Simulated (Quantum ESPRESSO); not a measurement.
# Calculated records

```json
{"subject": "Canted and collinear textures of BaCoS2", "lattice_ang": [[3.2206, -3.2463, 0.0], [3.2206, 3.2463, 0.0], [0.0, 0.0, 8.9406]], "atoms": [["Ba", 0.75, 0.25, 0.1981], ["Ba", 0.25, 0.75, 0.8019], ["Co", 0.75, 0.25, 0.5932], ["Co", 0.25, 0.75, 0.4068], ["S", 0.75, 0.25, 0.8496], ["S", 0.25, 0.75, 0.1504], ["S", 0.75, 0.75, 0.5], ["S", 0.25, 0.25, 0.5]], "method": "LDA; plane waves with GBRV 1.5 LDA potentials, no spin-orbit coupling (and 1 further level or step)", "program": "Quantum ESPRESSO 7.5", "settings_of_one_run": "GBRV 1.5 LDA, cutoff 462.59 eV, 3×3×2 k-mesh, 102 bands, fermi-dirac occupations, smearing width 0.1 eV, SCF threshold 1.60e-8, starting moments 0 0 3 3 0 0 0 0 μB", "cost": "4 runs, 17 min in all on 4 MPI ranks of Intel Xeon Platinum 8223CL at 3.00GHz (Skylake/Cascade Lake), shared host (the runs of this entry)", "notes": "Without spin–orbit coupling only the angles between moments matter. The cell holds only so many moments, so longer spirals cannot form in it. No Hubbard term acts here. In such compounds local and semilocal functionals without one often delocalise the d electrons, and can shrink or lose moments and miss the size, sign and order of the couplings.", "results": {"lowest_start": "random 1 and collinear alternating", "its_final_state": "antiferromagnetic", "its_moments": "1.42 μB", "its_net_moment": "0 μB a cell"}}
```

[Logs and program files are shortened in this print: banners, set-up blocks, solver, clock and traceback lines can be left out without a mark of their own.]

[Logs are printed without paths, hosts, clocks, repeated set-up lines and the standing remarks that a program may print on its own settings, such as how far it seeks lower states.]

[Hosts, paths, dates, database ids (printed as entryN), source tags and the programs' standing remarks are cut or masked in the printed files.]

[Where a cell is said to come from a database of computed structures, the database is the Materials Project.]
